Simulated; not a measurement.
Wanted: a low index with the onset over 4 eV, as computed with an electronic-structure code, r2SCAN, independent particles, without spin-orbit coupling.

Question: Which candidate fits best?
A. CsPbCl3 (Pm-3m)
B. HfO2 (P2_1/c)
C. CsPbBr3 (Pm-3m)
D. MoS2 (R3m)
E. KBr (Fm-3m)

Answer: E. KBr: onset 5.08 eV, n(1550 nm) = 1.63, ε∞ 2.64; CsPbCl3: onset 2.31 eV, n(1550 nm) = 1.98, ε∞ 3.87; HfO2: onset 5.15 eV, n(1550 nm) = 2.17, ε∞ 4.69/4.70/4.46; MoS2: onset 2.07 eV, n(1550 nm) = 3.97, ε∞ 14.93/8.89; CsPbBr3: onset 1.93 eV, n(1550 nm) = 2.14, ε∞ 4.49. Onset means α over 10⁴ cm⁻¹ along the first axis, or the direct gap if that lies higher, at a semilocal gap, which is as a rule too small; an indirect gap lets a real crystal absorb weakly lower down.

Measured cost of this study's runs, whether or not they are used above, on shared hosts:

| run | level | formula | atoms | k-mesh | cutoff | dense mesh | hardware | wall time |
| --- | --- | --- | --- | --- | --- | --- | --- | --- |
| SCF and bands | PBE | CsPbCl3 | 5 | 4×4×4 | 420 eV | – | 4 threads of Arm Neoverse V1 | 3.2 s |
| SCF and optical response | r2SCAN | CsPbCl3 | 5 | 4×4×4 | 500 eV | 4×4×4 | 4 threads of Arm Neoverse V1 | 34 s |
| SCF and bands | PBE | HfO2 | 12 | 4×4×4 | 420 eV | – | 8 threads of Arm Neoverse V1 | 7.8 s |
| SCF and optical response | r2SCAN | HfO2 | 12 | 4×4×4 | 500 eV | 4×4×4 | 8 threads of Arm Neoverse V1 | 1.9 min |
| SCF and bands | PBE | MoS2 | 3 | 8×8×8 | 420 eV | – | 4 threads of Intel Xeon Platinum 8488C (Sapphire Rapids) | 8.1 s |
| SCF and optical response | r2SCAN | MoS2 | 3 | 8×8×8 | 500 eV | 10×10×10 | 4 threads of Intel Xeon Platinum 8488C (Sapphire Rapids) | 49 s |
| SCF and bands | PBE | KBr | 2 | 6×6×6 | 420 eV | – | 2 threads of Intel Xeon Platinum 8375C at 2.90GHz (Ice Lake) | 3.7 s |
| SCF and optical response | r2SCAN | KBr | 2 | 6×6×6 | 500 eV | 8×8×8 | 2 threads of Intel Xeon Platinum 8375C at 2.90GHz (Ice Lake) | 17 s |
| SCF and bands | r2SCAN | CsPbBr3 | 5 | 4×4×4 | 500 eV | – | 4 threads of Arm Neoverse V2 | 5.7 s |
| SCF and optical response | r2SCAN | CsPbBr3 | 5 | 4×4×4 | 500 eV | 4×4×4 | 4 threads of Arm Neoverse V2 | 27 s |
